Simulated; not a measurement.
# Os (P6_3/mmc) as a conductor: channels at the Fermi level, part 2 of 2

Aim: how many channels does Os (P6_3/mmc) offer at the Fermi level, and how does that depend on direction?

unnamed code; plane-wave DFT, PBE, PAW files; ballistic transport by layer matching (Landauer), zero bias.

So far, lead conductance per cell (G₀): step 3 (current along the normal of (001)) 1.19.

### Step 7. Transmission mesh of span 20 Å

This rung of the mesh ladder takes 10×10 points.

This step: plane-wave DFT, PBE, PAW files; ballistic transport by layer matching (Landauer), zero bias.

System of this step: Os. It takes space group P6_3/mmc (No. 194, hexagonal). Conventional cell: a = 2.734 Å, b = 2.734 Å, c = 4.320 Å, α = 90.00°, β = 90.00°, γ = 120.00°. Nearest to Os lie 12 Os at 2.68 to 2.73 Å. built on the (0 0 1) plane.

Input file input.yaml:

```yaml
crystal:
  lattice:
    - [2.7341, 0.0, 0.0]
    - [-1.36705, 2.3678000565, 0.0]
    - [0.0, 0.0, 4.3197]
  atoms:
    - { symbol: Os, position: [0.6666666667, 0.3333333333, 0.25] }
    - { symbol: Os, position: [0.3333333333, 0.6666666667, 0.75] }
hamiltonian:
  xc: pbe
scf:
  occupations: { method: fermi_dirac, width: 0.1 }
kpoints:
  mp_grid: { grid: [17, 17, 9] }
output:
  transmission:
    leads: [[0, 0]]
    kmesh: [10, 10]
    e_range: [-0.27, 0.27]
    de: 0.036
```

On the command line:

```
dft run input.yaml --threads 4 --pin off --max-ram 14336MiB --backend cpu --events-out ev --progress --plain --runs-dir out
```

Elapsed: 3.5 s, on 4 threads of Arm Neoverse V1, shared host; peak memory 0.35 GiB; 12 s of CPU time.

The run finished with changed settings (output.transmission.kmesh = [10, 10]); it serves as a test.

### Step 8. Transmission mesh of span 40 Å

This rung of the mesh ladder takes 18×18 points.

input.yaml, as its differences from that of step 7:

```diff
@@ -17,3 +17,3 @@
     leads: [[0, 0]]
-    kmesh: [10, 10]
+    kmesh: [18, 18]
     e_range: [-0.27, 0.27]
```

The job ended after 7.4 s (4 threads; peak memory 0.35 GiB; 26 s of CPU time).

The run finished with changed settings (output.transmission.kmesh = [18, 18]); it serves as a test.

### Step 9. Transmission mesh of span 130 Å: output.transmission.kmesh = [56, 56]

This rung of the mesh ladder takes 56×56 points.

input.yaml, as its differences from that of step 8:

```diff
@@ -17,3 +17,3 @@
     leads: [[0, 0]]
-    kmesh: [18, 18]
+    kmesh: [56, 56]
     e_range: [-0.27, 0.27]
```

It took 48 s on 4 threads; peak memory 0.35 GiB; 2.9 min of CPU time.

Numbers from this step:

- free energy: -22769.0993 eV
- energy at zero smearing: -22769.0793 eV
- Fermi energy: 26.06 eV
- cell area: 6.474 Å²
- ballistic conductance of the lead: 1.45e15 S/m²
- estimated errors of the lead's conductance: 0, 2.2, 0 % (band edges, k-mesh, distance from neutral)
- lead conductance per cell: 1.211 G₀

Per spin. The open channels, zone mean, lead by energy, zero at the Fermi level:

```tsv
energy (eV)	open channels, zone mean, lead
-0.270	1.24
-0.234	1.25
-0.198	1.23
-0.162	1.22
-0.126	1.22
-0.090	1.20
-0.054	1.19
-0.018	1.23
0.018	1.21
0.054	1.20
0.090	1.19
0.126	1.18
0.162	1.17
0.198	1.20
0.234	1.20
0.270	1.20
```

Open channels over k1 and k2. At -0.0180 eV from the Fermi level (the log's summary may quote the solved energy on the other side of it).

Ten even steps from '_' (0.00) to '@' (3.00), each cell a mean:
```
@@@@++--------::--::--------%%@@##------------------------==
--++++--------________::------##==--------------------------
------------::__________::----------------------------------
------------::..............--------------------------------
----::::..::++****************++::..::::::------------------
--::______::##******************##--______..----------------
--::______::##********************##++..______--------------
----..____::##**********************##**::____..------------
------::__::##**************************##--__..------------
==------::::##****************************##++..--------====
@@%%++------******************##************##**::----==@@@@
%%%%++--------**##****************************%%==::----==##
------------::..++##**************************%%==__::------
--------------____--**************************%%==____::----
--------------______::**##********************%%==______::--
--------------::..____..==##******************%%==________--
------------------..______--##################%%==______..--
--------------------------::--==++++++++++++++++::::--------
--------------------------------::______________------------
------------------------------------::________..------------
----------------------------%%%%--------..____::------==@@##
@@++------------------------@@@@**----------------------++@@
```
Columns: k1 (b1) from -0.5 to 0.482; rows upwards: k2 (b2) from -0.5 to 0.482.

K parallel (0, 0); listed up to 1.5 Å⁻¹. Im kz of the slowest decaying states against energy, zero at the Fermi level:

```tsv
energy (eV)	decay 1 (Å⁻¹)	decay 2 (Å⁻¹)	decay 3 (Å⁻¹)	decay 4 (Å⁻¹)
-0.270	0.464	0.682	1.41	-
-0.234	0.465	0.686	1.40	-
-0.198	0.465	0.689	1.40	-
-0.162	0.466	0.693	1.40	-
-0.126	0.466	0.696	1.39	-
-0.090	0.466	0.700	1.39	-
-0.054	0.466	0.703	1.39	-
-0.018	0.466	0.707	1.38	-
0.018	0.0369	0.466	0.710	1.38
0.054	0.0552	0.466	0.714	1.38
0.090	0.0686	0.466	0.717	1.37
0.126	0.0796	0.465	0.720	1.37
0.162	0.0892	0.465	0.724	1.36
0.198	0.0977	0.464	0.727	1.36
0.234	0.105	0.463	0.730	1.36
0.270	0.113	0.462	0.734	1.35
```

### Step 10. Conductance against the mesh

This step: plane-wave DFT, PBE, PAW files; ballistic transport by layer matching (Landauer), zero bias; conductance against the mesh across the current.

Ballistic conductance of the lead against span of the mesh:

```tsv
span of the mesh (Å)	ballistic conductance of the lead (S/m²)
20.0	1.4e15
40.0	1.5e15
80.0	1.4e15
130.0	1.4e15
```

### Step 11. Summary of results

```
Sharvin conductance along the normal of (001) : 1.4e15 S/m²
Sharvin conductance along the normal of (100) : 1.1e15 S/m²
Sharvin conductance along the normal of (102) : 1.5e15 S/m²
DOS at the Fermi level per atom               : 0.596 states/eV an atom
r.m.s. Fermi speed                            : 8.1e5 m/s
resistivity × relaxation time                 : 6.7e-22 Ω m s
```

Os (P6_3/mmc) conducts ballistically at 1.1 to 1.5×10¹⁵ S/m², near copper's free-electron value, G0 k_F²/4π = 1.14×10¹⁵ S/m² for k_F = 1.36 Å⁻¹. The mean over these directions is 1.3×10¹⁵ S/m²; for a spherical Fermi surface 3/(4 G/A) would give ρλ = 5.6×10⁻¹⁶ Ω m², and narrow wires want a small ρλ. The best direction conducts 29 % more than the worst, well beyond the error estimate of up to 4.7 % for each. This Fermi surface has several sheets, so the spherical formula is a guide alone. With the measured resistivity, 8.1 µΩ cm at 273 K (CRC Handbook of Chemistry and Physics, 84th ed., 2003, Electrical Resistivity of Pure Metals), ρτ gives a relaxation time of 8.3 fs and a mean free path near 6.7 nm. A ballistic conductance counts channels; it says nothing of how often electrons scatter. Spin-orbit coupling is left out, which matters for Os.

[Logs are printed without paths, hosts, clocks, repeated set-up lines and the standing remarks that a program may print on its own settings, such as how far it seeks lower states.]

[Hosts, paths, dates, database ids (printed as entryN), source tags and the programs' standing remarks are cut or masked in the printed files.]
